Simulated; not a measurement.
# Charge state +2 of B_i (void) in AlN (F-43m)

Aim: the structure, spin and electronic states of B_i (void) in AlN (F-43m) with charge +2. The model is a cell of 54 host atoms with 1 B put in.

Main program and level: unnamed code; plane-wave PAW DFT, r2SCAN; relaxation and single points of a defect supercell at fixed charge in a uniform background.

## Step 1: The structure

The cell holds 55 atoms: 27 Al, 27 N and 1 B. Cell: a = 9.269 Å, b = 9.269 Å, c = 9.269 Å, α = 60.0°, β = 60.0°, γ = 60.0°. It derives from AlN (space group F-43m). Nearest the centre at fractional (0.167, 0.833, 0.833): B55 at 0.00 Å, N18 at 1.89 Å, N36 at 1.89 Å, N14 at 1.89 Å, N6 at 1.89 Å, Al35 at 2.18 Å, Al31 at 2.18 Å, Al23 at 2.18 Å. The cell carries charge +2.

As a file:

```xyz
55
Lattice="0.0000 6.5542 6.5542 6.5542 0.0000 6.5542 6.5542 6.5542 0.0000" Properties=species:S:1:pos:R:3 pbc="T T T"
Al    0.0000    0.0000    0.0000
N     1.0924    1.0924    1.0924
Al    2.1847    2.1847    0.0000
N     3.2771    3.2771    1.0924
Al    4.3695    4.3695    0.0000
N     5.4618    5.4618    1.0924
Al    2.1847    0.0000    2.1847
N     3.2771    1.0924    3.2771
Al    4.3695    2.1847    2.1847
N     5.4618    3.2771    3.2771
Al    6.5542    4.3695    2.1847
N     7.6466    5.4618    3.2771
Al    4.3695    0.0000    4.3695
N     5.4618    1.0924    5.4618
Al    6.5542    2.1847    4.3695
N     7.6466    3.2771    5.4618
Al    8.7389    4.3695    4.3695
N     9.8313    5.4618    5.4618
Al    0.0000    2.1847    2.1847
N     1.0924    3.2771    3.2771
Al    2.1847    4.3695    2.1847
N     3.2771    5.4618    3.2771
Al    4.3695    6.5542    2.1847
N     5.4618    7.6466    3.2771
Al    2.1847    2.1847    4.3695
N     3.2771    3.2771    5.4618
Al    4.3695    4.3695    4.3695
N     5.4618    5.4618    5.4618
Al    6.5542    6.5542    4.3695
N     7.6466    7.6466    5.4618
Al    4.3695    2.1847    6.5542
N     5.4618    3.2771    7.6466
Al    6.5542    4.3695    6.5542
N     7.6466    5.4618    7.6466
Al    8.7389    6.5542    6.5542
N     9.8313    7.6466    7.6466
Al    0.0000    4.3695    4.3695
N     1.0924    5.4618    5.4618
Al    2.1847    6.5542    4.3695
N     3.2771    7.6466    5.4618
Al    4.3695    8.7389    4.3695
N     5.4618    9.8313    5.4618
Al    2.1847    4.3695    6.5542
N     3.2771    5.4618    7.6466
Al    4.3695    6.5542    6.5542
N     5.4618    7.6466    7.6466
Al    6.5542    8.7389    6.5542
N     7.6466    9.8313    7.6466
Al    4.3695    4.3695    8.7389
N     5.4618    5.4618    9.8313
Al    6.5542    6.5542    8.7389
N     7.6466    7.6466    9.8313
Al    8.7389    8.7389    8.7389
N     9.8313    9.8313    9.8313
B    10.9236    6.5542    6.5542
```

Known beforehand: the electronic dielectric constant, 4.64, and the static one, 8.51, computed on the host (DFPT, PBEsol, on the r2SCAN cell), and a cell off the functional's own equilibrium shifts the ionic part.

The cell's shortest repeat is 9.3 Å.

The total moment is held at 1 μB.

## Step 2: Relaxing the atoms, r2SCAN

Each atom starts 0.05 Å or so off its site in a random direction: a symmetric start keeps its symmetry, and would miss off-centre moves and Jahn–Teller distortions. Forces are taken at one point at (¼, ¼, ¼). The cell holds 2 electrons fewer than the neutral one, with a uniform background that keeps it neutral on the whole. The electron count is odd, so at least one spin is unpaired; this run locks the moment at 1 μB.

File qp2_M1.relax/input.yaml:

```yaml
crystal:
  lattice:
    - [0.0, 2.18472995, 2.18472995]
    - [2.18472995, 0.0, 2.18472995]
    - [2.18472995, 2.18472995, 0.0]
  atoms:
    - { symbol: Al, position: [0.0, 0.0, 0.0] }
    - { symbol: "N", position: [0.25, 0.25, 0.25] }
  supercell: [3, 3, 3]
  defects:
    - { interstitial: { symbol: B, position: [0.166667, 0.833333, 0.833333] } }
total_charge: 2
basis:
  ecutwfc: 500
  xc_grid: 2
hamiltonian:
  xc: r2scan
  pseudopotentials: { kind: paw, paw: { folder: soft_1 } }
kpoints:
  mp_grid: { grid: [1, 1, 1], shift: [0.25, 0.25, 0.25] }
magnetization:
  spin_polarized: true
  initial_magnetization: 1
  spin_locking: { lock_magnetization: hard }
scf:
  occupations: { method: fixed }
  max_iter: 60
output:
  forces: true
  charged_corrections: { epsilon: 4.64, static_epsilon: 8.51 }
relax:
  f_tol: 0.02
  max_steps: 80
  random_displacement: { amplitude: 0.05, seed: 1117 }
checkpoint:
  write: "../qp2_M1.relax.run"
  compress: false
  write_wavefunctions: true
  write_every: 100000
```

Launch:

```console
dft run input.yaml --threads 4 --pin off --max-ram 7536MiB --backend cpu --events-out ev --progress --plain --runs-dir out
```

Numbers of over 12 decimals in the logs are rounded to 6 here.

What it wrote:

```text
[... repeated set-up lines and file paths are left out, and long positions are rounded to six places ...]
Warning: This run holds its total moment fixed (magnetization.spin_locking.lock_magnetization: hard) and mixes its density by anderson or broyden (scf.mixing.algorithm, typed or taken by auto). [...]
Engine: dft, aarch64-unknown-linux-gnu
Pseudopotentials: kind: paw
Pseudopotential: Al, paw, valence charge 3, recommended cutoff 500 eV (meta_gga), soft_1/Al.paw
Pseudopotential: N, paw, valence charge 5, recommended cutoff 500 eV (meta_gga), soft_1/N.paw
Pseudopotential: B, paw, valence charge 3, recommended cutoff 500 eV (meta_gga), soft_1/B.paw
Functional definition: r2SCAN
  parameter k0 = 0.174
  parameter k1 = 0.065
  parameter a1 = 4.9479
  exchange = r2scan_x(k0 = k0, k1 = k1, a1 = a1)
  correlation = r2scan_c
Crystal: 55 atoms, lattice volume = 563.102 Å³
Basis set: ecut = 500 eV, 14331 PW (Γ), exchange–correlation on 144×144×144 points (8 copies of the dense FFT grid, shifted against one another)
Bands: 164, of which v1, the nominal top of the filled ones, is band 109 counted from 1 (108 counted from 0)
Symmetry: 1 space group operations
k-points: 1
Non-local potential: Al, projectors of the file, l = 0: 2, l = 1: 2, l = 2: 1
Non-local potential: N, projectors of the file, l = 0: 2, l = 1: 2, l = 2: 1
Non-local potential: B, projectors of the file, l = 0: 2, l = 1: 2, l = 2: 1
PAW form: soft (Blöchl's): semilocal exchange-correlation on the pseudo side does not see the compensation charge
PAW frozen core: Al, regenerated for the run's functional (the file was generated under x = pbe(κ = 0.804, μ = 0.219515), c = pbe(β = 0.066725))
PAW frozen core: N, regenerated for the run's functional (the file was generated under x = pbe(κ = 0.804, μ = 0.219515), c = pbe(β = 0.066725))
PAW frozen core: B, regenerated for the run's functional (the file was generated under x = pbe(κ = 0.804, μ = 0.219515), c = pbe(β = 0.066725))
PAW one-centre angular grid: Al, 302 points (default); XC on 160 Gauss nodes
PAW one-centre angular grid: N, 302 points (default); XC on 160 Gauss nodes
PAW one-centre angular grid: B, 302 points (default); XC on 223 of its mesh's 2233 points in the sphere
Initial density: superposition of atomic densities (chi_scale 0.1, normalization cell, long waves kept (reshape's long-wave potential 0.04 eV rms))
Starting moments: Σ|m| = 1 μB on 55 of 55 sites
Initial wavefunctions: pseudopotential atomic-orbital guess
Functional: x = r2scan, c = r2scan; τ floored in thin density (d = 2e-4 eV/Å³)
SCF iter   1: F=—  HF=-25264.629069 eV  |F-HF|=—  |Δ(HF+E_count)|=         —  Δρ=7.28e-2 (↑7.24e-2 ↓7.28e-2)  dr2=1.48e2  dr2_τ=3.93e0  dr2_m=1.47e-1  M=1.000 μB ∫|m|=1.008 μB  β_m=1.20  ethr=3.10e-3  ⟨swp⟩=4.0  Hψ=1078  notcnv=0  defer=104
preconditioner: auto → Resta (q_TF=auto, 2.327 Å⁻¹)  ε∞=3.3  [insulator: Δε(μ)=0.910 eV  Ē_g=15.276 eV  n_scr=112 (ndim 8)  ℏωp=23.1 eV  f_vac=0.000  ε∞_Penn≈3.3]
spin=Collinear: Resta preconditioning applied to the charge; magnetization (m = ρ↑ − ρ↓) channel mixes plain (no charge-response kernel on spin).
SCF iter   2: F=—  HF=-25234.608646 eV  |F-HF|=—  |Δ(HF+E_count)|=    3.00e1  Δρ=3.69e-2 (↑3.69e-2 ↓3.66e-2)  dr2=3.90e1  dr2_τ=3.34e-1  dr2_m=1.04e-2  M=1.000 μB ∫|m|=1.128 μB  β_m=1.20  ethr=3.10e-3  ⟨swp⟩=3.0  Hψ=576  notcnv=0  defer=106  κ⁻¹=1.0e0(r=1)
SCF iter   3: F=—  HF=-25229.585055 eV  |F-HF|=—  |Δ(HF+E_count)|=    5.02e0  Δρ=1.84e-2 (↑1.83e-2 ↓1.84e-2)  dr2=4.92e0  dr2_τ=4.90e-2  dr2_m=1.82e-3  M=1.000 μB ∫|m|=1.173 μB  β_m=1.20  ethr=3.10e-3  ⟨swp⟩=2.5  Hψ=568  notcnv=0  defer=106  κ⁻¹=5.8e-2(r=2)
SCF iter   4: F=—  HF=-25230.038420 eV  |F-HF|=—  |Δ(HF+E_count)|=   4.53e-1  Δρ=1.22e-2 (↑1.21e-2 ↓1.22e-2)  dr2=1.76e0  dr2_τ=2.39e-2  dr2_m=5.14e-4  M=1.000 μB ∫|m|=1.162 μB  β_m=1.20  ethr=2.27e-3  ⟨swp⟩=2.0  Hψ=349  notcnv=0  defer=106  κ⁻¹=6.2e-3(r=3)
SCF iter   5: F=—  HF=-25230.179796 eV  |F-HF|=—  |Δ(HF+E_count)|=   1.41e-1  Δρ=1.64e-3 (↑1.58e-3 ↓1.64e-3)  dr2=4.31e-2  dr2_τ=7.87e-4  dr2_m=7.70e-4  M=1.000 μB ∫|m|=1.140 μB  β_m=1.20  ethr=8.13e-4  ⟨swp⟩=2.0  Hψ=396  notcnv=0  defer=106  κ⁻¹=1.1e-4(r=4)
SCF iter   6: F=—  HF=-25230.184171 eV  |F-HF|=—  |Δ(HF+E_count)|=   4.37e-3  Δρ=8.91e-4 (↑8.91e-4 ↓8.49e-4)  dr2=1.20e-2  dr2_τ=1.51e-4  dr2_m=2.26e-4  M=1.000 μB ∫|m|=1.145 μB  β_m=1.20  ethr=1.99e-5  ⟨swp⟩=3.0  Hψ=508  notcnv=0  defer=107  κ⁻¹=7.4e-5(r=5)
SCF iter   7: F=—  HF=-25230.186403 eV  |F-HF|=—  |Δ(HF+E_count)|=   2.23e-3  Δρ=4.85e-4 (↑4.73e-4 ↓4.85e-4)  dr2=3.47e-3  dr2_τ=3.58e-5  dr2_m=2.23e-5  M=1.000 μB ∫|m|=1.146 μB  β_m=1.20  ethr=5.51e-6  ⟨swp⟩=3.0  Hψ=453  notcnv=0  defer=107  κ⁻¹=1.6e-5(r=6)
SCF iter   8: F=—  HF=-25230.186809 eV  |F-HF|=—  |Δ(HF+E_count)|=   4.05e-4  Δρ=2.25e-4 (↑2.05e-4 ↓2.25e-4)  dr2=6.00e-4  dr2_τ=1.00e-5  dr2_m=3.61e-5  M=1.000 μB ∫|m|=1.144 μB  β_m=1.20  ethr=1.60e-6  ⟨swp⟩=2.0  Hψ=501  notcnv=0  defer=107  κ⁻¹=5.8e-6(r=7)
SCF iter   9: F=—  HF=-25230.187186 eV  |F-HF|=—  |Δ(HF+E_count)|=   3.77e-4  Δρ=1.50e-4 (↑1.50e-4 ↓1.04e-4)  dr2=2.98e-4  dr2_τ=2.84e-6  dr2_m=1.79e-5  M=1.000 μB ∫|m|=1.145 μB  β_m=1.20  ethr=2.76e-7  ⟨swp⟩=2.0  Hψ=449  notcnv=0  defer=107  κ⁻¹=8.4e-7(r=8)
SCF iter  10: F=—  HF=-25230.187230 eV  |F-HF|=—  |Δ(HF+E_count)|=   4.44e-5  Δρ=9.12e-5 (↑9.12e-5 ↓8.35e-5)  dr2=1.40e-4  dr2_τ=9.88e-7  dr2_m=1.79e-6  M=1.000 μB ∫|m|=1.145 μB  β_m=1.20  ethr=1.38e-7  ⟨swp⟩=2.0  Hψ=447  notcnv=0  defer=107  κ⁻¹=7.6e-7(r=8)
SCF iter  11: F=—  HF=-25230.187249 eV  |F-HF|=—  |Δ(HF+E_count)|=   1.85e-5  Δρ=3.62e-5 (↑3.62e-5 ↓3.59e-5)  dr2=2.65e-5  dr2_τ=3.80e-7  dr2_m=7.18e-7  M=1.000 μB ∫|m|=1.144 μB  β_m=1.20  ethr=6.47e-8  ⟨swp⟩=2.0  Hψ=410  notcnv=0  defer=107  κ⁻¹=3.5e-6(r=8)
SCF iter  12: F=—  HF=-25230.187253 eV  |F-HF|=—  |Δ(HF+E_count)|=   4.57e-6  Δρ=1.76e-5 (↑1.76e-5 ↓1.67e-5)  dr2=4.41e-6  dr2_τ=5.98e-8  dr2_m=3.01e-7  M=1.000 μB ∫|m|=1.144 μB  β_m=1.20  ethr=4.61e-9  ⟨swp⟩=4.0  Hψ=850  notcnv=0  κ⁻¹=1.6e-6(r=8)
SCF iter  13: F=-25230.187255 eV  HF=-25230.187255 eV  |F-HF|=2.60e-8  |Δ(HF+E_count)|=   1.86e-6  Δρ=8.07e-6 (↑8.07e-6 ↓7.83e-6)  dr2=7.32e-7  dr2_τ=1.60e-8  dr2_m=4.37e-8  M=1.000 μB ∫|m|=1.144 μB  ethr=2.03e-9  ⟨swp⟩=3.0  Hψ=756  notcnv=0
SCF 1 converged in 13 iterations: F = -25230.187255 eV  dr2 = 7.32e-7
  greatest PAW one-centre occupation: 0.830 electrons in one spin orbital (limit 2), on the N atom at site 5 (counted from 0), in its partial waves of l = 0
[...]
SCF iter   2: F=—  HF=-25235.506292 eV  |F-HF|=—  |Δ(HF+E_count)|=   7.82e-5  Δρ=1.50e-4 (↑1.50e-4 ↓1.50e-4)  dr2=5.79e-4  dr2_τ=1.28e-6  dr2_m=5.04e-7  M=1.000 μB ∫|m|=1.114 μB  β_m=1.20  ethr=4.99e-7  ⟨swp⟩=2.0  Hψ=562  notcnv=0  defer=107  κ⁻¹=1.0e0(r=1)
SCF iter   3: F=—  HF=-25235.506119 eV  |F-HF|=—  |Δ(HF+E_count)|=   1.73e-4  Δρ=6.61e-5 (↑6.61e-5 ↓6.59e-5)  dr2=1.06e-4  dr2_τ=4.72e-7  dr2_m=3.85e-7  M=1.000 μB ∫|m|=1.114 μB  β_m=1.20  ethr=2.67e-7  ⟨swp⟩=2.5  Hψ=419  notcnv=0  defer=103  κ⁻¹=2.2e-1(r=2)
SCF iter   4: F=—  HF=-25235.506086 eV  |F-HF|=—  |Δ(HF+E_count)|=   3.31e-5  Δρ=2.54e-5 (↑2.52e-5 ↓2.54e-5)  dr2=8.57e-6  dr2_τ=8.53e-8  dr2_m=1.06e-7  M=1.000 μB ∫|m|=1.114 μB  β_m=1.20  ethr=4.88e-8  ⟨swp⟩=2.0  Hψ=442  notcnv=0  defer=103  κ⁻¹=4.0e-3(r=3)
SCF iter   5: F=—  HF=-25235.505874 eV  |F-HF|=—  |Δ(HF+E_count)|=   2.12e-4  Δρ=1.41e-5 (↑1.41e-5 ↓1.40e-5)  dr2=2.59e-6  dr2_τ=2.42e-8  dr2_m=1.92e-8  M=1.000 μB ∫|m|=1.114 μB  β_m=1.20  ethr=3.95e-9  ⟨swp⟩=2.0  Hψ=428  notcnv=0  defer=103  κ⁻¹=1.1e-3(r=4)
SCF iter   6: F=—  HF=-25235.505874 eV  |F-HF|=—  |Δ(HF+E_count)|=   3.83e-7  Δρ=5.46e-6 (↑4.91e-6 ↓5.46e-6)  dr2=3.83e-7  dr2_τ=4.64e-9  dr2_m=1.66e-8  M=1.000 μB ∫|m|=1.114 μB  β_m=1.20  ethr=1.19e-9  ⟨swp⟩=2.5  Hψ=419  notcnv=0  defer=103  κ⁻¹=3.9e-4(r=5)
SCF iter   7: F=—  HF=-25235.505875 eV  |F-HF|=—  |Δ(HF+E_count)|=   1.74e-7  Δρ=1.73e-6 (↑1.68e-6 ↓1.73e-6)  dr2=4.14e-8  dr2_τ=6.13e-10  dr2_m=6.67e-10  M=1.000 μB ∫|m|=1.114 μB  β_m=1.20  ethr=4.61e-11  ⟨swp⟩=4.0  Hψ=856  notcnv=0  κ⁻¹=4.6e-5(r=6)
SCF iter   8: F=-25235.505875 eV  HF=-25235.505875 eV  |F-HF|=6.59e-9  |Δ(HF+E_count)|=   2.33e-8  Δρ=1.03e-6 (↑1.03e-6 ↓1.03e-6)  dr2=1.15e-8  dr2_τ=1.47e-10  dr2_m=6.17e-11  M=1.000 μB ∫|m|=1.114 μB  ethr=1.91e-11  ⟨swp⟩=3.0  Hψ=732  notcnv=0
SCF 11 converged in 8 iterations: F = -25235.505875 eV  dr2 = 1.15e-8
relax step  11: F+E_penalty+E_count = -25235.50587461 eV  Δ(F+E_penalty+E_count) = -1.709e-3 eV  max|allowed force component| = 1.288e-2 eV/Å  Δτ_max = 0.0052 Å  (8 SCF iters, accepted)
NSCF: frozen V_eff on 1 k-points
the band table was solved once a step of the walk had ended and its energy, with any forces and stress, was formed, with the checks that follow a solve (1896 applications of the Hamiltonian). They found nothing against the state; [...]
iter 1 solved again at ethr=5.30e-12 eV; its pass at ethr=3.10e-3 eV (dr2=1.15e-8 eV) is discarded
SCF iter   1: F=—  HF=-25235.505875 eV  |F-HF|=—  |Δ(HF+E_count)|=         —  Δρ=1.03e-6 (↑1.03e-6 ↓1.03e-6)  dr2=1.15e-8  dr2_τ=1.46e-10  dr2_m=6.14e-11  M=1.000 μB ∫|m|=1.114 μB  β_m=1.20  ethr=5.30e-12  ⟨swp⟩=1.0  Hψ=914  notcnv=0
SCF iter   2: F=-25235.505875 eV  HF=-25235.505875 eV  |F-HF|=4.11e-9  |Δ(HF+E_count)|=   3.53e-9  Δρ=7.64e-7 (↑7.58e-7 ↓7.64e-7)  dr2=6.54e-9  dr2_τ=8.10e-11  dr2_m=7.43e-12  M=1.000 μB ∫|m|=1.114 μB  ethr=5.29e-12  ⟨swp⟩=2.0  Hψ=550  notcnv=0
SCF 12 converged in 2 iterations: F = -25235.505875 eV  dr2 = 6.54e-9
NSCF: frozen V_eff on 1 k-points
the band table was solved once a step of the walk had ended and its energy, with any forces and stress, was formed, with the checks that follow a solve (1261 applications of the Hamiltonian). They found nothing against the state; [...]
SCF converged after 2 iterations
Stability not checked: this state was not tested for a lower state beside it, because the mixer in use, unlike msr1, does not test its closes by its own steps (another_mixer; see scf.mixing.algorithm and scf.lower_state_search)
Magnetization: 1.0000 μB (109.0000 up, 108.0000 down)
Absolute magnetization: 1.1177 μB (∫|ρ↑−ρ↓|, with the PAW one-centre terms)
Spin contamination: 0.0054 ħ² per cell (⟨S²⟩ above its minimum at these occupations)
Per-site moments (μB) at R_I (Å): [(0.00501853, 0.766348), (0.00303184, 0.768564), (6.30131100978542e-5, 0.776401), [... 52 left out ...]
Free energy (F): -25235.505875 eV
Harris-Foulkes:  -25235.505875 eV  (|F-HF|=4.11e-9)
Internal energy: -25235.505875 eV  (E = F + TS)
E sigma→0 (E₀):  -25235.505875 eV
Fermi energy:    9.716484 (↑ 9.716484, ↓ 6.885903) eV
--- Per-component energies (eV) ---
  E_band       = 327.246281
  E_kinetic    = 4297.645036
  E_local      = -5769.920821  (includes V_loc(G=0)·N_el)
  E_nonlocal   = 1178.966088
  E_hartree    = 2158.000571
  E_xc         = -2614.539502
  E_vxc        = -3200.225777  (∫ρ·V_xc dr)
  E_paw        = -16413.060262  (= ΣΔE_a)
  E_vpaw       = -665.860458  (= ΣTr[D̂ρ^β])
  E_aug_tail   = -0.000122  (compensation charges beyond the density's cutoff)
  E_vtau       = 170.641238  (kinetic-family band-sum trace: ∫τ·v_τ [+ j·A + Jᵃ·Aᵃ] dr)
  E_ewald      = -8070.157250
  E_core_change = -2.439611  (= ΣΔE_core)
  E_smearing   = -0.000000  (= −TS)
  E_closure    = 0.000000  (closes the sum)
  E_deformation_potential = 34.878437  (in the stress; not in F)
  Σ components = -25235.505875   (vs F -25235.505875, Δ=0.00e0)
--- Forces (eV/Å), atoms counted from 1 ---
  atom   1  Al     0.01328722     0.00309080    -0.00611134
  atom   2  N     -0.00419183     0.00025924     0.00148771
  [... 2 atoms left out ...]
  atom   5  Al    -0.00104950    -0.01182888    -0.00221694
  atom   6  N     -0.00196915     0.00560813    -0.00085995
  [... 6 atoms left out ...]
  atom  13  Al    -0.00306067     0.00644955    -0.00384842
  atom  14  N     -0.00150387    -0.01231594     0.01293253
  [... 3 atoms left out ...]
  atom  18  N      0.00578986     0.00002038     0.00991487
  [... 4 atoms left out ...]
  atom  23  Al    -0.00464723     0.00282742     0.01034425
  [... 7 atoms left out ...]
  atom  31  Al    -0.00513479     0.00654562    -0.00622987
  [... 3 atoms left out ...]
  atom  35  Al     0.00342151     0.00548350    -0.00340317
  atom  36  N      0.01063223    -0.01158812    -0.00028409
  [... 18 atoms left out ...]
  atom  55  B     -0.01083252    -0.00409618    -0.00943047
  max |Σ_I F_I| component: 2.26e-2 eV/Å
--- Charged-cell corrections in eV (Makov–Payne, q = +2.000 e, ε = 8.510) ---
  F (periodic)     = -25235.505875  (uncorrected; the corrections below are reported, never added to it)
  E_corr1          = +1.183667  (monopole, q²α_M/2εL)
  F Makov-Payne    = -25234.322208  (F + E_corr1; no measured alignment; for a localised charge, not one spread in a band: unchecked)
  no potential alignment in this run, which stands beside a crystal: run the host's input off dft write-host-input, and read the two finished runs by dft place-levels (neither reads a slab, a wire or a sheet, whose cell leaves a vacuum)
--- Band table (eV) ---
  k-point 0 ↑: bands = ["-10.2926", "-8.6279", "-8.4912", "-8.3220", [... 156 left out ...] "18.2924", "18.4891", "18.5348", "18.7376"]
  k-point 0 ↓: bands = ["-10.1030", "-8.5928", "-8.4274", "-8.2853", [... 156 left out ...] "18.4320", "18.5688", "18.5826", "18.8094"]
--- Relaxed structure (11 steps of the walk, 10 accepted, 0 SCFs on fresh bases) ---
  F+E_penalty+E_count = -25235.50587461 eV   max|allowed force component| = 1.288e-2 eV/Å
  atoms:
    - { symbol: Al, position: [-0.003720, 0.013115, -0.006233] }
    - { symbol: N, position: [0.084502, 0.082234, 0.082239] }
    [... 2 atoms left out ...]
    - { symbol: Al, position: [-0.003953, 0.013496, 0.661709] }
    - { symbol: N, position: [0.079731, 0.095230, 0.745367] }
    [... 6 atoms left out ...]
    - { symbol: Al, position: [-0.014770, 0.649039, 0.014696] }
    - { symbol: N, position: [0.094163, 0.757378, 0.053697] }
    [... 3 atoms left out ...]
    - { symbol: N, position: [0.094684, 0.758648, 0.760364] }
    [... 4 atoms left out ...]
    - { symbol: Al, position: [0.328145, 0.013099, 0.661931] }
    [... 7 atoms left out ...]
    - { symbol: Al, position: [0.350331, 0.648287, 0.015941] }
    [... 3 atoms left out ...]
    - { symbol: Al, position: [0.349084, 0.648979, 0.650890] }
    - { symbol: N, position: [0.388041, 0.757370, 0.759821] }
    [... 18 atoms left out ...]
    - { symbol: B, position: [0.196321, 0.746759, 0.861968] }
```

Elapsed: 3.6 min, on 4 threads of Arm Neoverse V1, shared host; peak memory 1.8 GiB.

Step by step:

```csv
step,energy less that of the first step (eV),largest force component (eV/Å)
1,0.0000,4.7553
2,-3.0390,2.1760
3,-4.5179,1.2825
4,-4.8684,0.9944
5,-5.0687,0.5892
6,-5.2163,0.5279
7,-5.1791,0.9271
8,-5.2710,0.5932
9,-5.3153,0.1127
10,-5.3169,0.0731
11,-5.3186,0.0129
```

Relaxation step 7 was tried and not accepted.

The atoms that moved most (Å, from the sites as typed, ahead of the random displacement, the mean shift of all atoms taken out):

```csv
atom,dx,dy,dz,length
B55,-0.369,0.381,-0.369,0.646
N18,0.135,0.142,0.135,0.238
N14,-0.135,-0.124,0.123,0.221
N36,0.123,-0.124,-0.135,0.221
Al31,-0.005,0.215,-0.005,0.215
Al35,-0.209,-0.001,-0.009,0.209
Al13,-0.009,-0.001,-0.208,0.209
Al5,0.067,-0.059,0.067,0.111
```

The largest force component ends at 0.0129 eV/Å, within the tolerance of 0.02 eV/Å. The energy fell by 5.32 eV, counted from the randomly displaced start.

Neighbours of B55 at the end:

```csv
atom,distance (Å)
N36,1.569
N14,1.570
N18,1.570
Al31,2.083
Al13,2.091
Al35,2.091
N6,2.637
Al1,2.683
Al23,2.683
Al5,2.696
```

(Part 1 of 2 ends here.)

[Logs are printed without paths, hosts, clocks, repeated set-up lines and the standing remarks that a program may print on its own settings, such as how far it seeks lower states.]

[Hosts, paths, dates, database ids (printed as entryN), source tags and the programs' standing remarks are cut or masked in the printed files.]

[A defect's name tells the site on which it was built; relaxed atoms can leave that site.]

[For some hosts the program warned that the k-mesh of the response run may be too coarse for force constants and the static dielectric constant; such warnings are not shown here.]
